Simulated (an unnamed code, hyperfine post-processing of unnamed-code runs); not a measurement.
**Mg6MnO8: paramagnetic NMR shifts**

How far does Mn shift the 25Mg and 17O resonances of Mg6MnO8 at 340 K?

Program: the unnamed code. Level of theory: DFT, PBEsol+U, plane-wave PAW, default files (PAW set soft_2), collinear spin, scalar-relativistic. Results are calculated unless marked as measured.

### Step 1. Set-up

Symmetry: Fm-3m, No. 225, cubic system. The conventional cell has a = 8.358 Å, b = 8.358 Å, c = 8.358 Å, α = 90.00°, β = 90.00°, γ = 90.00°. Nearest to Mn lie 6 O at 1.92 Å. Nearest to Mg lie 6 O at 2.09 to 2.10 Å. O has 1 Mn at 1.92 Å and 4 Mg at 2.10 Å nearest. Nearest to O lie 6 Mg at 2.09 Å. Farther neighbours and most contacts between anions are not listed. That group holds within 0.01 Å; judged at 0.001 Å it is I4/mmm (No. 139).

The cell is a computed entry of the Materials Project; it need not be the form that is stable at ambient conditions. The atoms were relaxed beforehand at this level of theory at fixed cell, with all moments parallel.

### Step 2. The ferromagnetic state

With all Mn moments parallel, the spin density at each nucleus is that of the fully magnetised paramagnet. A Hubbard U holds the open shell closer to the ion than the plain functional does, which changes how much spin reaches the ligands.

input.yaml reads:

```yaml
crystal:
  lattice:
    - [-2.9550289725, 2.9550289725, 4.1782194912]
    - [2.9550289725, -2.9550289725, 4.1782194912]
    - [2.9550289725, 2.9550289725, -4.1782194912]
  atoms:
    - { symbol: Mn, position: [0.0, 0.0, 0.0], spin: 3.0 }
    - { symbol: Mg, position: [0.5, 0.0, 0.0] }
    - { symbol: Mg, position: [0.0, 0.5, 0.0] }
    - { symbol: Mg, position: [0.0, 0.0, 0.5] }
    - { symbol: Mg, position: [0.5, 0.0, 0.5] }
    - { symbol: Mg, position: [0.0, 0.5, 0.5] }
    - { symbol: Mg, position: [0.5, 0.5, 0.5] }
    - { symbol: O, position: [0.2292327031, 0.7707672969, 0.0] }
    - { symbol: O, position: [0.7707672969, 0.7707672969, 0.5415345939] }
    - { symbol: O, position: [0.2292327031, 0.2292327031, 0.4584654061] }
    - { symbol: O, position: [0.7707393137, 0.7707393137, 0.0] }
    - { symbol: O, position: [0.2292606863, 0.2292606863, 0.0] }
    - { symbol: O, position: [0.7707672969, 0.2292327031, 0.0] }
    - { symbol: O, position: [0.75, 0.25, 0.5] }
    - { symbol: O, position: [0.25, 0.75, 0.5] }
magnetization:
  spin_polarized: true
kpoints:
  mp_grid: { grid: [5, 5, 5] }
scf:
  lower_state_search: "off"
  occupations: { method: fermi_dirac, width: 0.02 }
hamiltonian:
  xc: pbesol
  hubbard: [{ species: Mn, l: d, u_eff: 3.9 }]
output:
  efg:
    contact_densities: true
    quadrupole_moments_barn: { Mn: 0.33, Mg: 0.1994, O: -0.02558 }
  forces: false
  write_density: true
  write_potential: true
  elf: true
  volumetric_format: npy
```

Started as:

```
$ dft run input.yaml --threads 4 --pin off --max-ram 8192MiB --backend cpu --events-out ev --progress --plain --runs-dir out
```

Numbers of over 12 decimals in the logs are rounded to 6 here.

The program printed:

```text
[a pick of lines, long numbers rounded; other set-up, energy and force rows are left out]
Functional definition: PBEsol
Crystal: 15 atoms, lattice volume = 145.940 Å³
Basis set: ecut = 420 eV, 2821 PW (Γ)
Symmetry: 16 space group operations
Magnetic group: BNS 139.531 (UNI 1191), of the structure as read, at distance tolerance 5.3e-5 Å
k-points: 18 of 125
Functional: x = pbesol(κ = 0.804, μ = 0.123457), c = pbesol(β = 0.046)
SCF iter   1: F=—  HF=-19845.398355 eV  |F-HF|=—  |Δ(HF+E_count)|=         —  Δρ=7.41e-2 (↑7.41e-2 ↓4.66e-2)  dr2=1.98e1  dr2_m=5.69e-1  M=3.000 μB ∫|m|=3.762 μB  β_m=0.30  ethr=3.10e-3  ⟨swp⟩=6.5  Hψ=10741  notcnv=0  defer=11
preconditioner: auto → Resta (q_TF=auto, 2.652 Å⁻¹)  ε∞=4.0  [insulator: Δε(μ)=1.059 eV  Ē_g=14.408 eV  σ=0.020 eV  W_gap=1.00  n_scr=58 (ndim 8)  ℏωp=25.2 eV  f_vac=0.014  D(μ)=0.00/eV (n_scr^D=0)  ε∞_Penn≈4.0]
SCF iter   2: F=—  HF=-19843.542912 eV  |F-HF|=—  |Δ(HF+E_count)|=    1.86e0  Δρ=3.59e-2 (↑2.88e-2 ↓3.59e-2)  dr2=3.34e0  dr2_m=3.12e-1  M=3.000 μB ∫|m|=3.728 μB  β_m=0.30  ethr=3.10e-3  ⟨swp⟩=3.1  Hψ=5823  notcnv=0  defer=388
SCF iter   3: F=—  HF=-19843.517784 eV  |F-HF|=—  |Δ(HF+E_count)|=   2.51e-2  Δρ=2.19e-2 (↑2.19e-2 ↓2.11e-2)  dr2=1.33e0  dr2_m=2.03e-1  M=3.000 μB ∫|m|=3.772 μB  β_m=0.47  ethr=2.72e-3  ⟨swp⟩=2.5  Hψ=3549  notcnv=0  defer=386
SCF iter   4: F=—  HF=-19843.742188 eV  |F-HF|=—  |Δ(HF+E_count)|=   2.24e-1  Δρ=1.29e-2 (↑1.20e-2 ↓1.29e-2)  dr2=7.63e-1  dr2_m=1.78e-2  M=3.000 μB ∫|m|=3.695 μB  β_m=0.47  ethr=1.08e-3  ⟨swp⟩=3.1  Hψ=4514  notcnv=0  defer=386
SCF iter   5: F=—  HF=-19843.731070 eV  |F-HF|=—  |Δ(HF+E_count)|=   1.11e-2  Δρ=3.09e-3 (↑3.09e-3 ↓2.54e-3)  dr2=4.26e-2  dr2_m=3.82e-3  M=3.000 μB ∫|m|=3.679 μB  β_m=0.74  ethr=6.20e-4  ⟨swp⟩=3.0  Hψ=5182  notcnv=0  defer=394
SCF iter   6: F=—  HF=-19843.730690 eV  |F-HF|=—  |Δ(HF+E_count)|=   3.81e-4  Δρ=1.30e-3 (↑7.82e-4 ↓1.30e-3)  dr2=5.23e-3  dr2_m=7.80e-4  M=3.000 μB ∫|m|=3.633 μB  β_m=0.87  ethr=3.46e-5  ⟨swp⟩=2.4  Hψ=3670  notcnv=0  defer=396
SCF iter   7: F=—  HF=-19843.732796 eV  |F-HF|=—  |Δ(HF+E_count)|=   2.11e-3  Δρ=7.34e-4 (↑6.45e-4 ↓7.34e-4)  dr2=2.38e-3  dr2_m=2.70e-5  M=3.000 μB ∫|m|=3.613 μB  β_m=0.77  ethr=4.25e-6  ⟨swp⟩=2.1  Hψ=3794  notcnv=0  defer=396
SCF iter   8: F=—  HF=-19843.732594 eV  |F-HF|=—  |Δ(HF+E_count)|=   2.02e-4  Δρ=2.21e-4 (↑2.21e-4 ↓1.69e-4)  dr2=1.72e-4  dr2_m=6.60e-6  M=3.000 μB ∫|m|=3.607 μB  β_m=0.76  ethr=1.93e-6  ⟨swp⟩=2.0  Hψ=3725  notcnv=0  defer=396
SCF iter   9: F=—  HF=-19843.732701 eV  |F-HF|=—  |Δ(HF+E_count)|=   1.07e-4  Δρ=1.62e-4 (↑1.62e-4 ↓8.92e-5)  dr2=8.30e-5  dr2_m=2.40e-6  M=3.000 μB ∫|m|=3.604 μB  β_m=0.88  ethr=1.40e-7  ⟨swp⟩=2.0  Hψ=3668  notcnv=0  defer=396
SCF iter  10: F=—  HF=-19843.732730 eV  |F-HF|=—  |Δ(HF+E_count)|=   2.90e-5  Δρ=3.99e-5 (↑3.99e-5 ↓3.43e-5)  dr2=5.70e-6  dr2_m=3.36e-8  M=3.000 μB ∫|m|=3.603 μB  β_m=0.75  ethr=6.74e-8  ⟨swp⟩=2.0  Hψ=4477  notcnv=0  defer=396
SCF iter  11: F=—  HF=-19843.732731 eV  |F-HF|=—  |Δ(HF+E_count)|=   1.27e-6  Δρ=1.76e-5 (↑1.76e-5 ↓1.75e-5)  dr2=1.69e-6  dr2_m=3.80e-9  M=3.000 μB ∫|m|=3.603 μB  β_m=0.88  ethr=4.64e-9  ⟨swp⟩=2.1  Hψ=3607  notcnv=0  defer=396
SCF iter  12: F=-19843.732732 eV  HF=-19843.732732 eV  |F-HF|=5.62e-8  |Δ(HF+E_count)|=   3.34e-7  Δρ=4.43e-6 (↑4.43e-6 ↓3.80e-6)  dr2=8.44e-8  dr2_m=5.37e-10  M=3.000 μB ∫|m|=3.603 μB  ethr=8.13e-11  ⟨swp⟩=10.1  Hψ=12222  notcnv=0
SCF 1 converged in 12 iterations: F = -19843.732732 eV  dr2 = 8.44e-8
SCF converged after 12 iterations
Magnetization: 3.0000 μB (63.0000 up, 60.0000 down)
Absolute magnetization: 3.6251 μB (∫|ρ↑−ρ↓|, with the PAW one-centre terms)
Per-site moments (μB) at R_I (Å): [(2.685069, 0.790269), (0.00239738, 0.861927), (0.00239738, 0.861927), (0.00239738, 0.861927), (0.00239378, 0.861758), (0.00239378, 0.861758), (0.00239738, 0.861927), (-0.022546, 0.790328), (-0.022546, 0.790328), (-0.022546, 0.790328), (-0.022504, 0.790269), (-0.022504, 0.790269), (-0.022546, 0.790328), (0.00497224, 0.861758), (0.00497224, 0.861758)]
Free energy (F): -19843.732732 eV
Fermi energy:    8.935063 eV
--- PAW observables at the nuclei: V_zz in 10²¹ V/m², potentials from the cell's mean, atoms counted from 1 ---
  atom   1  Mn V_zz =    -0.010499   η = 0.0000   by run symmetry: allowed   C_q = -0.0838 MHz
            electrostatic potential = -3026.149130 V   contact ρ = 87598.526852 e/Å³   contact ρ_s (e/Å³): all electrons -2.519440, valence +4.333768
  atom   2  Mg V_zz =    +0.579127   η = 0.3525   by run symmetry: allowed   C_q = +2.7922 MHz
            electrostatic potential = -1104.254160 V   contact ρ = 7762.046285 e/Å³   contact ρ_s (e/Å³): all electrons +0.146493, valence +0.143705
  atom   3  Mg V_zz =    +0.579127   η = 0.3525   by run symmetry: allowed   C_q = +2.7922 MHz
            electrostatic potential = -1104.254160 V   contact ρ = 7762.046285 e/Å³   contact ρ_s (e/Å³): all electrons +0.146493, valence +0.143705
  atom   4  Mg V_zz =    +0.579127   η = 0.3525   by run symmetry: allowed   C_q = +2.7922 MHz
            electrostatic potential = -1104.254160 V   contact ρ = 7762.046285 e/Å³   contact ρ_s (e/Å³): all electrons +0.146493, valence +0.143705
  atom   5  Mg V_zz =    +0.583259   η = 0.3306   by run symmetry: allowed   C_q = +2.8122 MHz
            electrostatic potential = -1104.253900 V   contact ρ = 7762.046375 e/Å³   contact ρ_s (e/Å³): all electrons +0.146375, valence +0.143588
  atom   6  Mg V_zz =    +0.583259   η = 0.3306   by run symmetry: allowed   C_q = +2.8122 MHz
            electrostatic potential = -1104.253900 V   contact ρ = 7762.046375 e/Å³   contact ρ_s (e/Å³): all electrons +0.146375, valence +0.143588
  atom   7  Mg V_zz =    +0.579127   η = 0.3525   by run symmetry: allowed   C_q = +2.7922 MHz
            electrostatic potential = -1104.254160 V   contact ρ = 7762.046285 e/Å³   contact ρ_s (e/Å³): all electrons +0.146493, valence +0.143705
  atom   8  O  V_zz =    +5.281658   η = 0.0005   by run symmetry: allowed   C_q = -3.2668 MHz
            electrostatic potential = -623.238577 V   contact ρ = 2142.440296 e/Å³   contact ρ_s (e/Å³): all electrons +0.012823, valence -0.030253
  atom   9  O  V_zz =    +5.281658   η = 0.0005   by run symmetry: allowed   C_q = -3.2668 MHz
            electrostatic potential = -623.238577 V   contact ρ = 2142.440296 e/Å³   contact ρ_s (e/Å³): all electrons +0.012823, valence -0.030253
  atom  10  O  V_zz =    +5.281658   η = 0.0005   by run symmetry: allowed   C_q = -3.2668 MHz
            electrostatic potential = -623.238577 V   contact ρ = 2142.440296 e/Å³   contact ρ_s (e/Å³): all electrons +0.012823, valence -0.030253
  atom  11  O  V_zz =    +5.279742   η = 0.0000   by run symmetry: allowed   C_q = -3.2656 MHz
            electrostatic potential = -623.238856 V   contact ρ = 2142.441528 e/Å³   contact ρ_s (e/Å³): all electrons +0.012849, valence -0.030151
  atom  12  O  V_zz =    +5.279742   η = 0.0000   by run symmetry: allowed   C_q = -3.2656 MHz
            electrostatic potential = -623.238856 V   contact ρ = 2142.441528 e/Å³   contact ρ_s (e/Å³): all electrons +0.012849, valence -0.030151
  atom  13  O  V_zz =    +5.281658   η = 0.0005   by run symmetry: allowed   C_q = -3.2668 MHz
            electrostatic potential = -623.238577 V   contact ρ = 2142.440296 e/Å³   contact ρ_s (e/Å³): all electrons +0.012823, valence -0.030253
  atom  14  O  V_zz =    -0.001829   η = 0.0000   by run symmetry: allowed   C_q = +0.0011 MHz
            electrostatic potential = -623.439637 V   contact ρ = 2141.216640 e/Å³   contact ρ_s (e/Å³): all electrons +0.070210, valence +0.077154
  atom  15  O  V_zz =    -0.001829   η = 0.0000   by run symmetry: allowed   C_q = +0.0011 MHz
            electrostatic potential = -623.439637 V   contact ρ = 2141.216640 e/Å³   contact ρ_s (e/Å³): all electrons +0.070210, valence +0.077154
--- Band table (eV; the first three rows and the last of 36) ---
  k-point 0 ↑: bands = ["-72.8692", "-64.1517", "-64.1457", "-64.1454", "-64.1454", "-64.1419", "-64.1417", "-41.6886", "-41.6886", "-41.6885", "-31.1670", "-31.1348", "-31.1348", "-31.1348", "-31.1320", "-31.1320", "-31.1319", "-31.0969", "-31.0969", "-31.0967", "-31.0787", "-31.0786", "-31.0766", "-31.0766", "-31.0766", "-31.0743", "-31.0743", "-31.0742", "-9.8521", "-8.3437", "-8.3437", "-8.3431", "-8.2977", "-8.2 [...]
  k-point 1 ↑: bands = ["-72.8692", "-64.1509", "-64.1456", "-64.1455", "-64.1453", "-64.1426", "-64.1418", "-41.6886", "-41.6886", "-41.6885", "-31.1594", "-31.1323", "-31.1317", "-31.1317", "-31.1300", "-31.1262", "-31.1261", "-31.0978", "-31.0977", "-31.0976", "-31.0855", "-31.0831", "-31.0795", "-31.0795", "-31.0788", "-31.0787", "-31.0787", "-31.0744", "-9.7181", "-8.4733", "-8.3741", "-8.3735", "-8.3498", "-8.3 [...]
  k-point 2 ↑: bands = ["-72.8692", "-64.1490", "-64.1455", "-64.1453", "-64.1450", "-64.1445", "-64.1418", "-41.6886", "-41.6886", "-41.6885", "-31.1424", "-31.1325", "-31.1256", "-31.1256", "-31.1171", "-31.1114", "-31.1113", "-31.1014", "-31.1003", "-31.1002", "-31.0992", "-31.0989", "-31.0934", "-31.0933", "-31.0823", "-31.0822", "-31.0788", "-31.0744", "-9.3938", "-8.7863", "-8.4225", "-8.4219", "-8.4214", "-8.3 [...]
  k-point 17 ↓: bands = ["-69.4525", "-64.1462", "-64.1448", "-64.1434", "-64.1429", "-64.1419", "-64.1402", "-38.3544", "-38.3543", "-38.3542", "-31.1348", "-31.1279", "-31.1262", "-31.1174", "-31.1116", "-31.1108", "-31.1069", "-31.1052", "-31.1027", "-31.0997", "-31.0979", "-31.0924", "-31.0921", "-31.0890", "-31.0823", "-31.0799", "-31.0784", "-31.0737", "-9.2846", "-8.8387", "-8.6394", "-8.4313", "-8.3699", "-8. [...]
Occupation matrices written to <dir>
```

The job ended after 12 s (4 threads of Arm Neoverse V1, shared host; peak memory 0.81 GiB).

The cell holds 3.00 μB on 1 Mn, so S = 1.50. The contact field is B = (2μ₀/3) μB ρ_s, 7.769 T for 1 e/Å³, and A_iso = γB/(2πS) sums over all ions. The valence part leaves out the polarisation of the shells that the files keep in the core (H has none; for Li and Na most or all inner electrons count as valence):

```csv
site,atom,atoms in cell,links to Mn,field (T),valence part (T),A_iso (MHz)
Mg,2,6,2 Mn through links of 95° (4),1.14,1.12,-1.98
O(1),8,6,bonded to 1 Mn at 1.92 Å,0.0996,-0.235,-0.384
O(2),14,2,no Mn within 3.2 Å,0.545,0.599,-2.10
```

Spin density in the ab plane at fractional z = 0.000, with atoms of Mn and Mg and O within 0.2 Å of it.

Values in e/Å³, 16 rows by 16 columns, each cell a mean:
```
 3.5  1.0  0.2  0.0  0.0  0.0  0.0  0.0  0.0  0.0  0.0  0.0  0.0  0.1  0.4  2.0
 0.7  0.1  0.0  0.0  0.0  0.0  0.0  0.0  0.0  0.0  0.0  0.0  0.0  0.0  0.0  0.4
 0.1  0.0 -0.1 -0.1  0.0  0.0  0.0  0.0  0.0  0.0  0.0  0.0 -0.1 -0.1  0.0  0.1
 0.0  0.0  0.0 -0.1 -0.1  0.0  0.0  0.0  0.0  0.0  0.0  0.0 -0.1 -0.1  0.0  0.0
 0.0  0.0  0.0  0.0 -0.1  0.0  0.0  0.0  0.0  0.0  0.0 -0.1  0.0  0.0  0.0  0.0
 0.0  0.0  0.0  0.0  0.0  0.0  0.0  0.0  0.0  0.0  0.0  0.0  0.0  0.0  0.0  0.0
 0.0  0.0  0.0  0.0  0.0  0.0  0.0  0.0  0.0  0.0  0.0  0.0  0.0  0.0  0.0  0.0
 0.0  0.0  0.0  0.0  0.0  0.0  0.0  0.0  0.0  0.0  0.0  0.0  0.0  0.0  0.0  0.0
 0.0  0.0  0.0  0.0  0.0  0.0  0.0  0.0  0.0  0.0  0.0  0.0  0.0  0.0  0.0  0.0
 0.0  0.0  0.0  0.0  0.0  0.0  0.0  0.0  0.0  0.0  0.0  0.0  0.0  0.0  0.0  0.0
 0.0  0.0  0.0  0.0  0.0  0.0  0.0  0.0  0.0  0.0  0.0  0.0  0.0  0.0  0.0  0.0
 0.0  0.0  0.0  0.0 -0.1  0.0  0.0  0.0  0.0  0.0  0.0 -0.1 -0.1  0.0  0.0  0.0
 0.0  0.0 -0.1 -0.1  0.0  0.0  0.0  0.0  0.0  0.0  0.0  0.0 -0.1 -0.1  0.0  0.0
 0.3  0.1  0.0 -0.1  0.0  0.0  0.0  0.0  0.0  0.0  0.0  0.0  0.0 -0.1  0.0  0.2
 1.9  0.4  0.1  0.0  0.0  0.0  0.0  0.0  0.0  0.0  0.0  0.0  0.0  0.0  0.1  1.0
 5.3  1.9  0.3  0.0  0.0  0.0  0.0  0.0  0.0  0.0  0.0  0.0  0.0  0.1  0.7  3.5
```
Columns run along a (5.9 Å), rows up along b (5.9 Å). Atoms in or near the plane, at fractional coordinates: Mn at (0.00, 0.00), Mg at (0.50, 0.00), Mg at (0.00, 0.50), O at (0.23, 0.77), O at (0.77, 0.77), O at (0.23, 0.23), O at (0.77, 0.23).

No flip was run. Θ = 0 is used.

### Step 3. Cost against result

Spin transfer to the ligands hangs on how far the functional delocalises the open shell, so other levels show how much the fields depend on it.

Contact fields (T) with all moments parallel; times on 4 threads of Arm Neoverse V1, shared host. Each level takes the cutoff that its files ask for.

```csv
level,moment (μB),time,Mg,O(1),O(2)
PBEsol +U Mn 3.9 eV,3.00,12 s,1.14,0.0996,0.545
LDA +U Mn 3 eV,3.00,11 s,1.26,0.0170,0.586
r2SCAN +U Mn 2.5 eV,3.00,27 s,0.982,0.327,0.468
```

### Step 4. Shifts at temperature

The shift is δ = B · g μB (S + 1) / (3 k_B (T − Θ)) with g = 2; at 340 K and Θ = 0 K one tesla gives 3293 ppm. The anisotropy is a sum over point dipoles on the Mn ions, scaled alike; on atoms bound to Mn, spin in their own p shell adds an anisotropy that this leaves out.

```csv
site,nucleus,δ_iso (ppm),reduced anisotropy (ppm),asymmetry
Mg,25Mg,3750,1180,0.08
O(1),17O,328,2510,0.00
O(2),17O,1800,-0.1,0.00
```

The reduced anisotropy is δ_zz − δ_iso, with zz the principal value farthest from δ_iso. The Weiss constant adds its own doubt: exchange couplings from semilocal functionals with a U can miss even their sign, and a Θ lower by 100 K would lower every shift by 23 %.

17O MAS at 11.7 T (67.6 MHz), 62.5 kHz, 340 K; contact and dipolar shift alone, no orbital or quadrupolar part; lines under 1.5 % of the strongest are left out. NMR lines, with heights relative to the strongest:

```csv
position (ppm),label,intensity
-2447.3,O(1) -3,1.8
-1522.2,O(1) -2,14
-597.1,O(1) -1,94
328.0,O(1) centre,100
1253.2,O(1) +1,38
1796.1,O(2) centre,95
2178.3,O(1) +2,32
3103.4,O(1) +3,6.3
4028.5,O(1) +4,1.6
```

### Step 5. Results

```yaml
spin_of_mn: 1.50
25mg_contact_shift_at_340_k_theta_0_k: 3750 ppm
17o_contact_shift_at_340_k_theta_0_k: 328, 1800 ppm
```

At 340 K the Mn moments shift 25Mg on Mg by 3750 ppm, 17O on O(1) by 328 ppm and 17O on O(2) by 1800 ppm, scaled with a pure Curie law. No Weiss constant was computed, so the shifts are given for a pure Curie law; each 30 K of Θ would move them by about 9 %. Over the levels shown that keep the moment, the field at Mg runs from 0.982 T (r2SCAN +U Mn 2.5 eV) to 1.26 T (LDA +U Mn 3 eV). 2 further runs of this session (trial settings, or flips that did not finish) are not shown. All this holds only well above the ordering temperature and the strongest exchange, neither of which is computed. The orbital (chemical) shift and the pseudocontact shift from g anisotropy are not included. For anions bound to the magnetic ion the point-dipole anisotropy lacks the spin in their own p orbitals, and their lines are broad and relax fast. On O(1) total and valence fields differ by over a quarter of the total (by up to 3.4 times the total); that core part hangs on the functional and on the program's treatment of the cores, and where it exceeds the total neither size nor sign of the shift is settled. The dipole sum is for a spherical crystallite; bulk susceptibility, which broadens real lines, and quadrupolar couplings are left out.

[Logs are printed without paths, hosts, clocks, repeated set-up lines and the standing remarks that a program may print on its own settings, such as how far it seeks lower states.]

[Hosts, paths, dates, database ids (printed as entryN), source tags and the programs' standing remarks are cut or masked in the printed files.]
